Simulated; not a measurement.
# LiTaO3 (R3c): Ta_i (4-fold void), q = +4

One charge state (+4) of a self-interstitial in LiTaO3 (R3c), run in a cell of 80 host atoms with 1 Ta put in.

Program: an electronic-structure code. Level of theory: plane-wave PAW DFT, PBEsol; relaxation and single points of a defect supercell at fixed charge in a uniform background. Results are calculated unless marked as measured.

## 1. The starting structure

The cell holds 81 atoms: 16 Li, 17 Ta and 48 O. Cell: a = 10.934 Å, b = 10.934 Å, c = 10.934 Å, α = 56.1°, β = 56.1°, γ = 56.1°. It derives from LiTaO3 (space group R3c). Nearest the centre at fractional (0.372, 0.286, 0.319): Ta81 at 0.00 Å, Li2 at 1.86 Å, O10 at 1.87 Å, O5 at 1.87 Å, O48 at 1.89 Å, Ta4 at 2.14 Å, O9 at 2.39 Å, O27 at 2.45 Å. The cell carries charge +4.

The host's dielectric constants go in as inputs: (5.06, 5.06, 5.17) for the electrons alone, (42.66, 42.66, 37.55) with the ions, from a response run on this crystal (DFPT, PBEsol) at that run's own cell.

The cell's shortest repeat is 10.3 Å.

The total moment is held at 1 μB.

## 2. Relaxing the atoms, PBEsol

Each atom starts 0.05 Å or so off its site in a random direction. Forces are taken at one point at (¼, ¼, ¼). The cell holds 4 electrons fewer than the neutral one, with a uniform background that keeps it neutral on the whole. The electron count is odd, so at least one spin is unpaired; this run locks the moment at 1 μB.

Input file qp4_M1.relax/input.yaml:

```yaml
crystal:
  lattice:
    - [5.13920616, 2.96712202, 9.18299694]
    - [-5.13920616, 2.96712202, 9.18299694]
    - [0.0, -5.93424415, 9.18299691]
  atoms:
    - { symbol: Li, position: [0.14120164, 0.14120164, 0.14120164] }
    - { symbol: Li, position: [0.39120164, 0.39120164, 0.39120164] }
    - { symbol: Ta, position: [0.49959563, 0.49959563, 0.49959563] }
    - { symbol: Ta, position: [0.24959563, 0.24959563, 0.24959563] }
    - { symbol: O, position: [0.43227095, 0.30853345, 0.11249782] }
    - { symbol: O, position: [0.18227095, 0.36249782, 0.05853345] }
    - { symbol: O, position: [0.36249782, 0.05853345, 0.18227095] }
    - { symbol: O, position: [0.05853345, 0.18227095, 0.36249782] }
    - { symbol: O, position: [0.11249782, 0.43227095, 0.30853345] }
    - { symbol: O, position: [0.30853345, 0.11249782, 0.43227095] }
    - { symbol: Li, position: [0.14120164, 0.14120164, 0.64120164] }
    - { symbol: Li, position: [0.39120164, 0.39120164, 0.89120164] }
    - { symbol: Ta, position: [0.49959563, 0.49959563, 0.99959563] }
    - { symbol: Ta, position: [0.24959563, 0.24959563, 0.74959563] }
    - { symbol: O, position: [0.43227095, 0.30853345, 0.61249782] }
    - { symbol: O, position: [0.18227095, 0.36249782, 0.55853345] }
    - { symbol: O, position: [0.36249782, 0.05853345, 0.68227095] }
    - { symbol: O, position: [0.05853345, 0.18227095, 0.86249782] }
    - { symbol: O, position: [0.11249782, 0.43227095, 0.80853345] }
    - { symbol: O, position: [0.30853345, 0.11249782, 0.93227095] }
    - { symbol: Li, position: [0.14120164, 0.64120164, 0.14120164] }
    - { symbol: Li, position: [0.39120164, 0.89120164, 0.39120164] }
    - { symbol: Ta, position: [0.49959563, 0.99959563, 0.49959563] }
    - { symbol: Ta, position: [0.24959563, 0.74959563, 0.24959563] }
    - { symbol: O, position: [0.43227095, 0.80853345, 0.11249782] }
    - { symbol: O, position: [0.18227095, 0.86249782, 0.05853345] }
    - { symbol: O, position: [0.36249782, 0.55853345, 0.18227095] }
    - { symbol: O, position: [0.05853345, 0.68227095, 0.36249782] }
    - { symbol: O, position: [0.11249782, 0.93227095, 0.30853345] }
    - { symbol: O, position: [0.30853345, 0.61249782, 0.43227095] }
    - { symbol: Li, position: [0.14120164, 0.64120164, 0.64120164] }
    - { symbol: Li, position: [0.39120164, 0.89120164, 0.89120164] }
    - { symbol: Ta, position: [0.49959563, 0.99959563, 0.99959563] }
    - { symbol: Ta, position: [0.24959563, 0.74959563, 0.74959563] }
    - { symbol: O, position: [0.43227095, 0.80853345, 0.61249782] }
    - { symbol: O, position: [0.18227095, 0.86249782, 0.55853345] }
    - { symbol: O, position: [0.36249782, 0.55853345, 0.68227095] }
    - { symbol: O, position: [0.05853345, 0.68227095, 0.86249782] }
    - { symbol: O, position: [0.11249782, 0.93227095, 0.80853345] }
    - { symbol: O, position: [0.30853345, 0.61249782, 0.93227095] }
    - { symbol: Li, position: [0.64120164, 0.14120164, 0.14120164] }
    - { symbol: Li, position: [0.89120164, 0.39120164, 0.39120164] }
    - { symbol: Ta, position: [0.99959563, 0.49959563, 0.49959563] }
    - { symbol: Ta, position: [0.74959563, 0.24959563, 0.24959563] }
    - { symbol: O, position: [0.93227095, 0.30853345, 0.11249782] }
    - { symbol: O, position: [0.68227095, 0.36249782, 0.05853345] }
    - { symbol: O, position: [0.86249782, 0.05853345, 0.18227095] }
    - { symbol: O, position: [0.55853345, 0.18227095, 0.36249782] }
    - { symbol: O, position: [0.61249782, 0.43227095, 0.30853345] }
    - { symbol: O, position: [0.80853345, 0.11249782, 0.43227095] }
    - { symbol: Li, position: [0.64120164, 0.14120164, 0.64120164] }
    - { symbol: Li, position: [0.89120164, 0.39120164, 0.89120164] }
    - { symbol: Ta, position: [0.99959563, 0.49959563, 0.99959563] }
    - { symbol: Ta, position: [0.74959563, 0.24959563, 0.74959563] }
    - { symbol: O, position: [0.93227095, 0.30853345, 0.61249782] }
    - { symbol: O, position: [0.68227095, 0.36249782, 0.55853345] }
    - { symbol: O, position: [0.86249782, 0.05853345, 0.68227095] }
    - { symbol: O, position: [0.55853345, 0.18227095, 0.86249782] }
    - { symbol: O, position: [0.61249782, 0.43227095, 0.80853345] }
    - { symbol: O, position: [0.80853345, 0.11249782, 0.93227095] }
    - { symbol: Li, position: [0.64120164, 0.64120164, 0.14120164] }
    - { symbol: Li, position: [0.89120164, 0.89120164, 0.39120164] }
    - { symbol: Ta, position: [0.99959563, 0.99959563, 0.49959563] }
    - { symbol: Ta, position: [0.74959563, 0.74959563, 0.24959563] }
    - { symbol: O, position: [0.93227095, 0.80853345, 0.11249782] }
    - { symbol: O, position: [0.68227095, 0.86249782, 0.05853345] }
    - { symbol: O, position: [0.86249782, 0.55853345, 0.18227095] }
    - { symbol: O, position: [0.55853345, 0.68227095, 0.36249782] }
    - { symbol: O, position: [0.61249782, 0.93227095, 0.30853345] }
    - { symbol: O, position: [0.80853345, 0.61249782, 0.43227095] }
    - { symbol: Li, position: [0.64120164, 0.64120164, 0.64120164] }
    - { symbol: Li, position: [0.89120164, 0.89120164, 0.89120164] }
    - { symbol: Ta, position: [0.99959563, 0.99959563, 0.99959563] }
    - { symbol: Ta, position: [0.74959563, 0.74959563, 0.74959563] }
    - { symbol: O, position: [0.93227095, 0.80853345, 0.61249782] }
    - { symbol: O, position: [0.68227095, 0.86249782, 0.55853345] }
    - { symbol: O, position: [0.86249782, 0.55853345, 0.68227095] }
    - { symbol: O, position: [0.55853345, 0.68227095, 0.86249782] }
    - { symbol: O, position: [0.61249782, 0.93227095, 0.80853345] }
    - { symbol: O, position: [0.80853345, 0.61249782, 0.93227095] }
    - { symbol: Ta, position: [0.37181, 0.285581, 0.319469] }
  host:
    repeats: [2, 2, 2]
    atoms:
      - { symbol: Li, position: [0.28240328, 0.28240328, 0.28240328] }
      - { symbol: Li, position: [0.78240328, 0.78240328, 0.78240328] }
      # ... 8 more atoms of the perfect host
total_charge: 4
basis:
  ecutwfc: 420
  xc_grid: 2
hamiltonian:
  xc: pbesol
kpoints:
  mp_grid: { grid: [1, 1, 1], shift: [0.25, 0.25, 0.25] }
magnetization:
  spin_polarized: true
  initial_magnetization: 1
  spin_locking: { lock_magnetization: hard }
scf:
  occupations: { method: fixed }
  max_iter: 100
output:
  forces: true
  charged_corrections:
    epsilon: [5.06, 5.06, 5.17]
    static_epsilon: [42.66, 42.66, 37.55]
    defect_position: [0.37181, 0.285581, 0.319469]
relax:
  f_tol: 0.02
  max_steps: 80
  random_displacement: { amplitude: 0.05, seed: 8710 }
checkpoint:
  write: "../qp4_M1.relax.run"
  compress: false
  write_wavefunctions: true
  write_every: 100000
```

Run with:

```sh
dft run input.yaml --threads 4 --pin off --max-ram 14131MiB --backend cpu --events-out ev --progress --plain --runs-dir out
```

Numbers of over 12 decimals in the logs are rounded to 6 here.

The program printed:

```text
[... repeated set-up lines and file paths are left out, and long positions are rounded to six places ...]
Engine: dft, aarch64-unknown-linux-gnu
Pseudopotentials: kind: paw
Pseudopotential: Li, paw, valence charge 3, recommended cutoff 420 eV (normal), Li.paw
Pseudopotential: Ta, paw, valence charge 13, recommended cutoff 420 eV (normal), Ta.paw
Pseudopotential: O, paw, valence charge 6, recommended cutoff 420 eV (normal), O.paw
Functional definition: PBEsol
  exchange = pbesol_x
  correlation = pbesol_c
Crystal: 81 atoms, lattice volume = 840.170 Å³
Basis set: ecut = 420 eV, 16399 PW (Γ), exchange–correlation on 150×150×150 points (8 copies of the dense FFT grid, shifted against one another)
Bands: 358, of which v1, the nominal top of the filled ones, is band 277 counted from 1 (276 counted from 0)
Symmetry: 1 space group operations
k-points: 1
Non-local potential: Li, projectors of the file, l = 0: 3, l = 1: 2, l = 2: 1
Non-local potential: Ta, projectors of the file, l = 0: 3, l = 1: 2, l = 2: 2, l = 3: 1
Non-local potential: O, projectors of the file, l = 0: 2, l = 1: 2, l = 2: 1
PAW form: soft (Blöchl's): semilocal exchange-correlation on the pseudo side does not see the compensation charge
PAW frozen core: Ta, regenerated for the run's functional, and the local potential with it (the file was generated under x = pbe(κ = 0.804, μ = 0.219515), c = pbe(β = 0.066725))
PAW frozen core: O, regenerated for the run's functional, and the local potential with it (the file was generated under x = pbe(κ = 0.804, μ = 0.219515), c = pbe(β = 0.066725))
PAW one-centre angular grid: Li, 110 points (default); XC on 64 Gauss nodes
PAW one-centre angular grid: Ta, 590 points (default); XC on 64 Gauss nodes
PAW one-centre angular grid: O, 110 points (default); XC on 64 Gauss nodes
Initial density: superposition of atomic densities (chi_scale 0.1, normalization cell, long waves kept (reshape's long-wave potential 0.43 eV rms))
Starting moments: Σ|m| = 1 μB on 81 of 81 sites
Initial wavefunctions: pseudopotential atomic-orbital guess
Functional: x = pbesol(κ = 0.804, μ = 0.123457), c = pbesol(β = 0.046)
SCF iter   1: F=—  HF=-197021.083042 eV  |F-HF|=—  |Δ(HF+E_count)|=         —  Δρ=4.34e-2 (↑4.21e-2 ↓4.34e-2)  dr2=1.49e2  dr2_m=5.58e-2  M=1.000 μB ∫|m|=1.034 μB  β_m=0.30  ethr=3.10e-3  ⟨swp⟩=5.0  Hψ=2168  notcnv=0  defer=158
preconditioner: auto → Resta (q_TF=auto, 2.545 Å⁻¹)  ε∞=5.1  [insulator: Δε(μ)=0.026 eV  Ē_g=12.393 eV  n_scr=234 (ndim 8)  ℏωp=25.1 eV  f_vac=0.000  ε∞_Penn≈5.1]
spin=Collinear: Resta preconditioning applied to the charge; magnetization (m = ρ↑ − ρ↓) channel mixes plain (no charge-response kernel on spin).
SCF iter   2: F=—  HF=-197008.563146 eV  |F-HF|=—  |Δ(HF+E_count)|=    1.25e1  Δρ=2.68e-2 (↑2.63e-2 ↓2.68e-2)  dr2=2.11e1  dr2_m=7.40e-2  M=1.000 μB ∫|m|=1.068 μB  β_m=0.33  ethr=3.10e-3  ⟨swp⟩=3.0  Hψ=1304  notcnv=0  defer=158
SCF iter   3: F=—  HF=-197005.484884 eV  |F-HF|=—  |Δ(HF+E_count)|=    3.08e0  Δρ=1.86e-2 (↑1.73e-2 ↓1.86e-2)  dr2=8.41e0  dr2_m=7.27e-2  M=1.000 μB ∫|m|=1.089 μB  β_m=0.53  ethr=3.10e-3  ⟨swp⟩=2.0  Hψ=744  notcnv=0  defer=159
SCF iter   4: F=—  HF=-197004.389625 eV  |F-HF|=—  |Δ(HF+E_count)|=    1.10e0  Δρ=1.49e-2 (↑9.29e-3 ↓1.49e-2)  dr2=5.03e0  dr2_m=1.74e-1  M=1.000 μB ∫|m|=1.203 μB  β_m=0.47  ethr=1.52e-3  ⟨swp⟩=3.0  Hψ=1006  notcnv=0  defer=159
SCF iter   5: F=—  HF=-197003.726079 eV  |F-HF|=—  |Δ(HF+E_count)|=   6.64e-1  Δρ=6.94e-3 (↑3.22e-3 ↓6.94e-3)  dr2=9.51e-1  dr2_m=7.12e-2  M=1.000 μB ∫|m|=1.173 μB  β_m=0.52  ethr=9.10e-4  ⟨swp⟩=2.0  Hψ=930  notcnv=0  defer=159
SCF iter   6: F=—  HF=-197003.731976 eV  |F-HF|=—  |Δ(HF+E_count)|=   5.90e-3  Δρ=5.77e-3 (↑2.74e-3 ↓5.77e-3)  dr2=5.32e-1  dr2_m=4.72e-2  M=1.000 μB ∫|m|=1.188 μB  β_m=0.47  ethr=1.72e-4  ⟨swp⟩=2.0  Hψ=976  notcnv=0  defer=159
SCF iter   7: F=—  HF=-197003.698916 eV  |F-HF|=—  |Δ(HF+E_count)|=   3.31e-2  Δρ=2.95e-3 (↑1.18e-3 ↓2.95e-3)  dr2=1.19e-1  dr2_m=1.60e-2  M=1.000 μB ∫|m|=1.173 μB  β_m=0.67  ethr=9.61e-5  ⟨swp⟩=2.0  Hψ=613  notcnv=0  defer=159
SCF iter   8: F=—  HF=-197003.716006 eV  |F-HF|=—  |Δ(HF+E_count)|=   1.71e-2  Δρ=1.94e-3 (↑7.12e-4 ↓1.94e-3)  dr2=6.35e-2  dr2_m=5.05e-3  M=1.000 μB ∫|m|=1.158 μB  β_m=0.58  ethr=2.15e-5  ⟨swp⟩=2.5  Hψ=928  notcnv=0  defer=159
SCF iter   9: F=—  HF=-197003.712986 eV  |F-HF|=—  |Δ(HF+E_count)|=   3.02e-3  Δρ=6.69e-4 (↑2.85e-4 ↓6.69e-4)  dr2=8.88e-3  dr2_m=5.71e-4  M=1.000 μB ∫|m|=1.157 μB  β_m=0.57  ethr=1.15e-5  ⟨swp⟩=2.0  Hψ=869  notcnv=0  defer=159
SCF iter  10: F=—  HF=-197003.713993 eV  |F-HF|=—  |Δ(HF+E_count)|=   1.01e-3  Δρ=5.17e-4 (↑1.98e-4 ↓5.17e-4)  dr2=6.23e-3  dr2_m=3.85e-4  M=1.000 μB ∫|m|=1.158 μB  β_m=0.51  ethr=1.61e-6  ⟨swp⟩=2.0  Hψ=883  notcnv=0  defer=156
SCF iter  11: F=—  HF=-197003.714110 eV  |F-HF|=—  |Δ(HF+E_count)|=   1.17e-4  Δρ=1.79e-4 (↑1.16e-4 ↓1.79e-4)  dr2=7.61e-4  dr2_m=3.18e-5  M=1.000 μB ∫|m|=1.156 μB  β_m=0.61  ethr=1.13e-6  ⟨swp⟩=1.0  Hψ=650  notcnv=0  defer=156
SCF iter  12: F=—  HF=-197003.714349 eV  |F-HF|=—  |Δ(HF+E_count)|=   2.39e-4  Δρ=1.65e-4 (↑6.89e-5 ↓1.65e-4)  dr2=5.73e-4  dr2_m=3.84e-5  M=1.000 μB ∫|m|=1.155 μB  β_m=0.51  ethr=1.38e-7  ⟨swp⟩=2.0  Hψ=946  notcnv=0  defer=156
[...]
relax step   4: F+E_penalty+E_count = -197019.04972140 eV  Δ(F+E_penalty+E_count) = -1.516e0 eV  max|allowed force component| = 1.952e0 eV/Å  Δτ_max = 0.1949 Å  (6 SCF iters, dr2 threshold 1.00e-4 eV, accepted)
relax step   5: F+E_penalty+E_count = -197019.53133071 eV  Δ(F+E_penalty+E_count) = -4.816e-1 eV  max|allowed force component| = 7.234e-1 eV/Å  Δτ_max = 0.2000 Å  (7 SCF iters, dr2 threshold 1.00e-4 eV, accepted)
relax step   6: F+E_penalty+E_count = -197019.51733468 eV  Δ(F+E_penalty+E_count) = +1.400e-2 eV  max|allowed force component| = 7.966e-1 eV/Å  Δτ_max = 0.1328 Å  (6 SCF iters, dr2 threshold 7.19e-5 eV, rejected (line search))
relax step   7: F+E_penalty+E_count = -197019.68158208 eV  Δ(F+E_penalty+E_count) = -1.503e-1 eV  max|allowed force component| = 1.085e-1 eV/Å  Δτ_max = 0.0663 Å  (9 SCF iters, accepted)
relax step   8: F+E_penalty+E_count = -197019.69531077 eV  Δ(F+E_penalty+E_count) = -1.373e-2 eV  max|allowed force component| = 1.225e-1 eV/Å  Δτ_max = 0.1000 Å  (8 SCF iters, dr2 threshold 7.36e-7 eV, accepted)
relax step   9: F+E_penalty+E_count = -197019.69344863 eV  Δ(F+E_penalty+E_count) = +1.862e-3 eV  max|allowed force component| = 3.758e-1 eV/Å  Δτ_max = 0.0392 Å  (7 SCF iters, dr2 threshold 9.39e-7 eV, rejected (line search))
[...]
relax step  10: F+E_penalty+E_count = -197019.69902449 eV  Δ(F+E_penalty+E_count) = -3.714e-3 eV  max|allowed force component| = 1.735e-2 eV/Å  Δτ_max = 0.0181 Å  (8 SCF iters, accepted)
NSCF: frozen V_eff on 1 k-points
the band table was solved once a step of the walk had ended and its energy, with any forces and stress, was formed, with the checks that follow a solve (3071 applications of the Hamiltonian). They found nothing against the state; [...]
SCF converged after 8 iterations
Stability checked in part: among states of this total moment the steps that led to this state did not find it unstable. No probe was made; neither looks for a lower state of another moment (fixed_total_moment; see scf.lower_state_search)
Magnetization: 1.0000 μB (277.0000 up, 276.0000 down)
Absolute magnetization: 1.0515 μB (∫|ρ↑−ρ↓|, with the PAW one-centre terms)
Spin contamination: 0.0010 ħ² per cell (⟨S²⟩ above its minimum at these occupations)
Per-site moments (μB) at R_I (Å): [(5.5464887072809633e-5, 0.806815), (0.00364832, 0.779676), (0.000720103, 0.778465), [... 78 left out ...]
Free energy (F): -197019.699024 eV
Harris-Foulkes:  -197019.699024 eV  (|F-HF|=3.61e-9)
Internal energy: -197019.699024 eV  (E = F + TS)
E sigma→0 (E₀):  -197019.699024 eV
Fermi energy:    10.867151 (↑ 10.867151, ↓ 8.044403) eV
--- Per-component energies (eV) ---
  E_band       = -4745.281445
  E_kinetic    = 14890.162754
  E_local      = -32283.560424  (includes V_loc(G=0)·N_el)
  E_nonlocal   = 2072.456966
  E_hartree    = 11280.704746
  E_xc         = -7317.133276
  E_vxc        = -8122.126967  (∫ρ·V_xc dr)
  E_paw        = -148263.760646  (= ΣΔE_a)
  E_vpaw       = -3863.743427  (= ΣTr[D̂ρ^β])
  E_aug_tail   = 0.120607  (compensation charges beyond the density's cutoff)
  E_ewald      = -37404.015560
  E_core_change = 5.325810  (= ΣΔE_core)
  E_smearing   = -0.000000  (= −TS)
  E_closure    = 0.000000  (closes the sum)
  E_deformation_potential = 74.998287  (in the stress; not in F)
  Σ components = -197019.699024   (vs F -197019.699024, Δ=0.00e0)
--- Forces (eV/Å), atoms counted from 1 ---
  atom   1  Li    -0.00572452     0.00149185    -0.00026059
  atom   2  Li     0.00222374    -0.00010773     0.00413178
  [... 1 atom left out ...]
  atom   4  Ta    -0.00053914     0.00650903     0.00904123
  atom   5  O      0.00094045    -0.00130778    -0.00113089
  [... 3 atoms left out ...]
  atom   9  O     -0.00179420     0.00006323    -0.00115193
  atom  10  O     -0.00145534     0.00231291     0.00021507
  [... 5 atoms left out ...]
  atom  16  O     -0.00421706    -0.01735187     0.00774215
  [... 10 atoms left out ...]
  atom  27  O     -0.00900352     0.01415297     0.00339507
  [... 13 atoms left out ...]
  atom  41  Li    -0.00010935    -0.00346860     0.00379164
  [... 6 atoms left out ...]
  atom  48  O      0.01613681     0.00117128     0.00624933
  [... 32 atoms left out ...]
  atom  81  Ta    -0.00174881     0.00455439    -0.01414226
  max |Σ_I F_I| component: 1.49e-5 eV/Å
--- Charged-cell corrections in eV (Makov–Payne, q = +4.000 e, ε = [42.660, 42.660, 37.550]) ---
  F (periodic)     = -197019.699024  (uncorrected; the corrections below are reported, never added to it)
  E_corr1          = +0.859092  (monopole, q²α_M/2ε̄L, of the cell on which ε is isotropic)
  F Makov-Payne    = -197018.839933  (F + E_corr1; no measured alignment; for a localised charge, not one spread in a band: unchecked)
  no potential alignment in this run, which stands beside a crystal: run the host's input off dft write-host-input, and read the two finished runs by dft place-levels (neither reads a slab, a wire or a sheet, whose cell leaves a vacuum)
--- Band table (eV) ---
  k-point 0 ↑: bands = ["-58.7764", "-58.7485", "-58.7475", "-58.7469", [... 350 left out ...] "18.1180", "18.2312", "18.2491", "18.4194"]
  k-point 0 ↓: bands = ["-58.7732", "-58.7409", "-58.7399", "-58.7394", [... 350 left out ...] "18.1293", "18.2480", "18.2644", "18.4364"]
--- Relaxed structure (10 steps of the walk, 8 accepted, 0 SCFs on fresh bases) ---
  F+E_penalty+E_count = -197019.69902449 eV   max|allowed force component| = 1.735e-2 eV/Å
  atoms:
    - { symbol: Li, position: [0.123820, 0.122200, 0.122597] }
    - { symbol: Li, position: [0.416136, 0.415240, 0.415085] }
    [... 1 atom left out ...]
    - { symbol: Ta, position: [0.232778, 0.231749, 0.231987] }
    - { symbol: O, position: [0.429079, 0.307560, 0.117332] }
    [... 3 atoms left out ...]
    - { symbol: O, position: [0.118341, 0.427887, 0.307756] }
    - { symbol: O, position: [0.308683, 0.117066, 0.428184] }
    [... 5 atoms left out ...]
    - { symbol: O, position: [0.200032, 0.364870, 0.534182] }
    [... 10 atoms left out ...]
    - { symbol: O, position: [0.365999, 0.533999, 0.199136] }
    [... 13 atoms left out ...]
    - { symbol: Li, position: [0.650646, 0.135632, 0.133902] }
    [... 6 atoms left out ...]
    - { symbol: O, position: [0.535248, 0.198805, 0.364999] }
    [... 32 atoms left out ...]
    - { symbol: Ta, position: [0.328965, 0.327588, 0.327943] }
```

Run time: 4.6 min. Hardware: 4 threads of Arm Neoverse V2, shared host; peak memory 3.5 GiB; 18 min of CPU time.

Relaxation path:

| step | energy less that of the first step (eV) | largest force component (eV/Å) |
| --- | --- | --- |
| 1 | 0.0000 | 26.5052 |
| 2 | -8.9246 | 10.1365 |
| 3 | -13.8190 | 4.8282 |
| 4 | -15.3353 | 1.9516 |
| 5 | -15.8169 | 0.7234 |
| 6 | -15.8029 | 0.7966 |
| 7 | -15.9672 | 0.1085 |
| 8 | -15.9809 | 0.1225 |
| 9 | -15.9791 | 0.3758 |
| 10 | -15.9846 | 0.0174 |

Relaxation steps 6, 9 were tried and not accepted.

The atoms that moved most (Å, from the sites as typed, ahead of the random displacement, the mean shift of all atoms taken out):

| atom | dx | dy | dz | length |
| --- | --- | --- | --- | --- |
| Li2 | 0.004 | 0.002 | 0.673 | 0.673 |
| Li1 | 0.008 | 0.001 | -0.501 | 0.501 |
| Ta4 | 0.005 | 0.000 | -0.476 | 0.476 |
| Ta81 | -0.437 | -0.054 | 0.074 | 0.446 |
| O27 | 0.144 | -0.164 | -0.034 | 0.221 |
| O16 | 0.079 | 0.203 | -0.035 | 0.220 |
| O48 | -0.205 | -0.036 | -0.035 | 0.211 |
| Ta3 | 0.006 | 0.000 | 0.171 | 0.171 |

The largest force component ends at 0.0174 eV/Å, within the tolerance of 0.02 eV/Å. The energy fell by 15.98 eV, counted from the randomly displaced start.

Neighbours of Ta81 at the end:

| atom | distance (Å) |
| --- | --- |
| O5 | 2.008 |
| O10 | 2.008 |
| O9 | 2.008 |
| O48 | 2.018 |
| O16 | 2.019 |
| O27 | 2.019 |
| Li2 | 2.406 |
| Ta4 | 2.645 |

[end of part 1 of 2]

[Logs are printed without paths, hosts, clocks, repeated set-up lines and the standing remarks that a program may print on its own settings, such as how far it seeks lower states.]

[Hosts, paths, dates, database ids (printed as entryN), source tags and the programs' standing remarks are cut or masked in the printed files.]

[A defect's name tells the site on which it was built; relaxed atoms can leave that site.]

[For some hosts the program warned that the k-mesh of the response run may be too coarse for force constants and the static dielectric constant; such warnings are not shown here.]
